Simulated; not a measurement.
# MgVCl2O (model structure) sheet: optical absorption, part 2 of 2

Aim: how much light one layer of MgVCl2O (model structure) absorbs, and at which energies. The structure is a model built here, which may or may not match a known phase. The cell given below was relaxed beforehand with the program.

DFT, PBE+U, plane-wave PAW, default files, scalar-relativistic, independent-particle optical response without local fields.

So far. Step 2 (Ground state and bands): There is a gap, 2.61 eV on the path, so no carriers' term is needed.

### 3. Spectrum

With the density converged, the vertical transitions are summed over the zone.

This step: DFT, PBE+U, plane-wave PAW, default files, scalar-relativistic, independent-particle optical response without local fields.

input.yaml reads:

```yaml
crystal:
  lattice:
    - [4.3067852224, -0.0001586052, 0.0]
    - [0.0001454605, 3.923106034, 0.0]
    - [0.0, 0.0, 18.28]
  atoms:
    - { symbol: V, position: [1.1068e-05, 0.500116762, 0.5], spin: 2.0 }
    - { symbol: Cl, position: [1.10634e-05, 0.0001164661, 0.4102158679] }
    - { symbol: Cl, position: [1.10726e-05, 0.0001170579, 0.5897841321] }
    - { symbol: Mg, position: [0.500011068, 0.000116762, 0.5] }
    - { symbol: O, position: [0.500011068, 0.500116762, 0.5] }
magnetization:
  spin_polarized: true
kpoints:
  mp_grid: { grid: [6, 7, 1] }
scf:
  occupations: { method: gaussian, width: 0.02 }
hamiltonian:
  xc: pbe
  pseudopotentials: { kind: paw }
  hubbard: [{ species: V, l: d, u_eff: 3.25 }]
output:
  optics:
    e_range: [0, 12]
    de: 0.05
    sigma: 0.1
    nscf_kmesh: { grid: [10, 10, 1] }
    bands: { spectra_wanted_up_to: 12 }
```

Launch:

```
dft run input.yaml --threads 4 --pin off --max-ram 8192MiB --backend cpu --events-out ev --progress --plain --runs-dir out
```

Numbers of over 12 decimals in the logs are rounded to 6 here.

Log:

```text
[...]
Crystal: 5 atoms, lattice volume = 308.858 Å³
Basis set: ecut = 420 eV, 6031 PW (Γ)
Bands: 28, of which v1, the nominal top of the filled ones, is band 22 counted from 1 (21 counted from 0)
Symmetry: 8 space group operations
[...]
k-points: 16 of 42
[...]
Starting moments: Σ|m| = 2 μB on 1 of 5 sites
[...]
SCF iter   1: F=—  HF=-7567.447954 eV  |F-HF|=—  |Δ(HF+E_count)|=         —  Δρ=3.28e-2 (↑3.28e-2 ↓2.70e-2)  dr2=9.71e0  dr2_m=7.01e-1  M=3.000 μB ∫|m|=3.166 μB  β_m=1.00  ethr=3.10e-3  ⟨swp⟩=11.2  Hψ=5116  notcnv=0
[...]
SCF iter   9: F=—  HF=-7566.888158 eV  |F-HF|=—  |Δ(HF+E_count)|=   9.48e-3  Δρ=1.81e-4 (↑1.81e-4 ↓1.30e-4)  dr2=9.60e-6  dr2_m=6.66e-5  M=3.000 μB ∫|m|=3.138 μB  β_m=0.30  ethr=1.97e-7  ⟨swp⟩=2.5  Hψ=1539  notcnv=0  defer=45
[...]
spin-set hold released at iteration 9 (settled: charge residual and site-moment steps within their bounds): the magnetisation degrees of freedom join the quasi-Newton model from the next iteration; the mixer history was flushed
SCF iter  10: F=—  HF=-7566.893026 eV  |F-HF|=—  |Δ(HF+E_count)|=   4.87e-3  Δρ=1.79e-4 (↑1.79e-4 ↓1.07e-4)  dr2=1.64e-5  dr2_m=5.62e-5  M=3.000 μB ∫|m|=3.134 μB  β_m=0.65  ethr=2.23e-8  ⟨swp⟩=2.8  Hψ=1689  notcnv=0  defer=45
[...]
SCF iter  19: F=-7566.898223 eV  HF=-7566.898223 eV  |F-HF|=1.18e-11  |Δ(HF+E_count)|=  9.09e-13  Δρ=2.73e-8 (↑2.45e-8 ↓2.73e-8)  dr2=2.27e-12  dr2_m=1.25e-12  M=3.000 μB ∫|m|=3.122 μB  ethr=1.00e-12  ⟨swp⟩=11.8  Hψ=4026  notcnv=0
SCF 1 converged in 19 iterations: F = -7566.898223 eV  dr2 = 2.27e-12
[...]
NSCF: frozen V_eff on 36 k-points
output.optics: what the bands over the 67 summed would add to eps1, eps2 and the energy-loss function is held between a lower and an upper bound (9 Lanczos steps). eps1, eps2 and their loss function (loss_summed_bands) are given on every row as the summed bands alone make them. Along an axis, on a row where the two bounds hold the loss function to about 1 % of the greater of itself and 0.5 % of |1/eps|, its cell (loss_completed) is given, with the completed eps1 and eps2 that it is formed of (a cell that is left empty reads nan in the table and null in the record). The two bounds hold it so along every axis on all 241 rows up to 12.000 eV. [rest of the remark cut]
SCF converged after 19 iterations
Magnetization: 3.0000 μB (23.0000 up, 20.0000 down)
Absolute magnetization: 3.1219 μB (∫|ρ↑−ρ↓|, with the PAW one-centre terms)
[...]
Per-site moments (μB) at R_I (Å): [(2.243052, 0.888274), (-0.00311853, 1.055017), (-0.00311853, 1.055017), (0.00215675, 0.809141), (0.032292, 0.809141)]
Free energy (F): -7566.898223 eV
[...]
Internal energy: -7566.898223 eV  (E = F + TS)
E sigma→0 (E₀):  -7566.898223 eV
Fermi energy:    -0.423037 eV
[...]
--- Band table (eV; the first three rows and the last of 32) ---
  k-point 0 ↑: bands = [... 18 lower, -4.2813, -4.1115, -3.7687, -3.2729, -2.8691, 0.8906, 1.0568, 1.1662, ... 2 higher]
  k-point 1 ↑: bands = [... 18 lower, -4.5007, -3.9922, -3.5544, -3.1912, -2.9672, 0.9879, 1.0300, 1.3330, ... 2 higher]
  k-point 2 ↑: bands = [... 18 lower, -4.7972, -3.8120, -3.2659, -3.2378, -3.2106, 0.8839, 1.1298, 2.1338, ... 2 higher]
  k-point 15 ↓: bands = [... 18 lower, -4.7326, -4.1946, 2.2686, 2.3311, 2.4765, 3.1912, 3.5070, 3.6830, ... 2 higher]
Occupation matrices written to <dir>
```

The job ended after 85 s (4 threads of Arm Neoverse V2, shared host; peak memory 2.3 GiB; 5.5 min of CPU time).

Numbers from this step:

* site moments: 2.243, -0.003119, -0.003119, 0.002157, 0.03229 μB
* static polarisability along x: 1.161 Å
* onset (0.5 % absorbance, or the direct gap if higher): 4.529 eV
* strongest absorbance peak: 11.38 eV
* peak absorbance: 13.70 %
* least direct gap on the mesh: 2.659 eV
* bands summed: 67
* spectra valid up to: 16.42 eV
* program's estimate of the k-sum error in Im epsilon: 0.07 %
* electrons in the f-sum: 20.98

The absorbance of the free sheet has structure finer than the step of the table below, so its rows give means over 0.5 eV, whole bins alone (the curve runs from 0 to 12 eV). Peaks (eV: height): E ∥ x 6.95: 10.1, 9.10: 12.7, 9.85: 10.2, 11.40: 13.7; E ∥ y 6.20: 9.44, 7.40: 14.6, 8.40: 15.1, 11.25: 12.1.

Absorbance of the free sheet against photon energy; means over each step:

```csv
photon energy (eV),E ∥ x (%),E ∥ y (%)
2.0,0,0
2.5,0.00897,0.00155
3.0,0.0192,0.0266
3.5,0.00232,0.0461
4.0,0.00835,0.0959
4.5,0.355,0.870
5.0,0.445,1.36
5.5,3.24,0.751
6.0,5.36,5.25
6.5,7.25,4.98
7.0,8.45,7.40
7.5,5.38,11.8
8.0,6.13,8.97
8.5,8.09,13.4
9.0,12.1,8.41
9.5,8.89,8.01
10.0,9.22,7.11
10.5,8.77,8.19
11.0,10.2,10.2
11.5,12.1,11.0
```

The Im polarisability per area has structure finer than the step of the table below, so its rows give means over 0.25 eV, whole bins alone (the curve runs from 0 to 12 eV). Peaks (eV: height): E ∥ x 6.150: 1.85, 6.950: 2.55, 8.800: 2.62, 9.850: 1.81, 11.400: 2.19; E ∥ y 6.200: 2.65, 7.350: 3.66, 8.400: 3.36, 11.250: 1.93.

The Im polarisability per area by photon energy; means over each step:

```csv
photon energy (eV),E ∥ x (Å),E ∥ y (Å)
2.25,0,0
2.50,0.00214,2.1e-4
2.75,0.0181,0.00602
3.00,0.00923,0.0143
3.25,0.00282,0.0185
3.50,9.4e-4,0.0209
3.75,2.6e-4,0.0216
4.00,6.1e-4,0.0292
4.25,0.0349,0.138
4.50,0.152,0.358
4.75,0.0908,0.355
5.00,0.0838,0.462
5.25,0.510,0.331
5.50,1.01,0.138
5.75,1.12,0.523
6.00,1.51,1.30
6.25,1.68,2.27
6.50,1.79,1.10
6.75,2.46,0.974
7.00,2.27,1.89
7.25,1.24,2.89
7.50,1.19,3.00
7.75,1.25,1.92
8.00,1.24,1.80
8.25,1.41,2.65
8.50,1.53,3.10
8.75,2.32,2.15
9.00,2.47,1.55
9.25,1.96,1.46
9.50,1.53,1.51
9.75,1.73,1.24
10.00,1.60,1.22
10.25,1.45,1.17
10.50,1.42,1.37
10.75,1.52,1.42
11.00,1.62,1.61
11.25,1.88,1.87
11.50,1.96,1.67
11.75,1.58,1.59
```

The Re polarisability per area by photon energy:

```csv
photon energy (eV),E ∥ x (Å),E ∥ y (Å)
0.0,1.16,1.19
0.5,1.17,1.19
1.0,1.18,1.21
1.5,1.20,1.23
2.0,1.23,1.26
2.5,1.29,1.32
3.0,1.33,1.39
3.5,1.43,1.48
4.0,1.58,1.66
4.5,1.80,1.72
5.0,2.13,1.76
5.5,2.36,2.08
6.0,2.37,3.03
6.5,2.17,1.42
7.0,0.381,2.66
7.5,0.932,0.368
8.0,1.15,1.23
8.5,1.34,-0.0612
9.0,0.620,-0.285
9.5,0.192,-0.160
10.0,-0.0716,0.0957
10.5,0.225,0.357
11.0,0.191,0.341
11.5,-0.464,-0.314
12.0,-0.607,-0.526
```

### 4. Outcome

| Item | Value |
| --- | --- |
| gap on the path | 2.61 eV |
| static polarisability along x | 1.16 Å |
| onset (0.5 % absorbance, or the direct gap if higher) | 4.53 eV |
| strongest absorbance peak | 11.4 eV |
| peak absorbance | 13.7 % |

**Reading.** At this level (PBE+U, independent particles) the MgVCl2O sheet has a static in-plane polarisability of 1.16 Å and absorbs 0.0 % of green light at normal incidence (E ∥ x). The absorbance passes 0.5 % only at 4.53 eV, 1.87 eV above the least direct gap: the lowest transitions are weak or forbidden for this polarisation, or few states take part. In the base run the highest peak of the absorbance is 13.7 % of normally incident light, at 11.38 eV (E ∥ x, up to 12 eV). Excitons and phonon-assisted transitions are missing, and so are local fields. In the base run ε includes the program's bounded estimate of what the bands above those summed add. The magnetic state comes from one start and need not be the lowest. In the base run the cell is 18.3 Å high, and the in-plane polarisability is (ε − 1) times that height over 4π; a run in another cell uses its own height.

[Logs are printed without paths, hosts, clocks, repeated set-up lines and the standing remarks that a program may print on its own settings, such as how far it seeks lower states.]

[Hosts, paths, dates, database ids (printed as entryN), source tags and the programs' standing remarks are cut or masked in the printed files.]
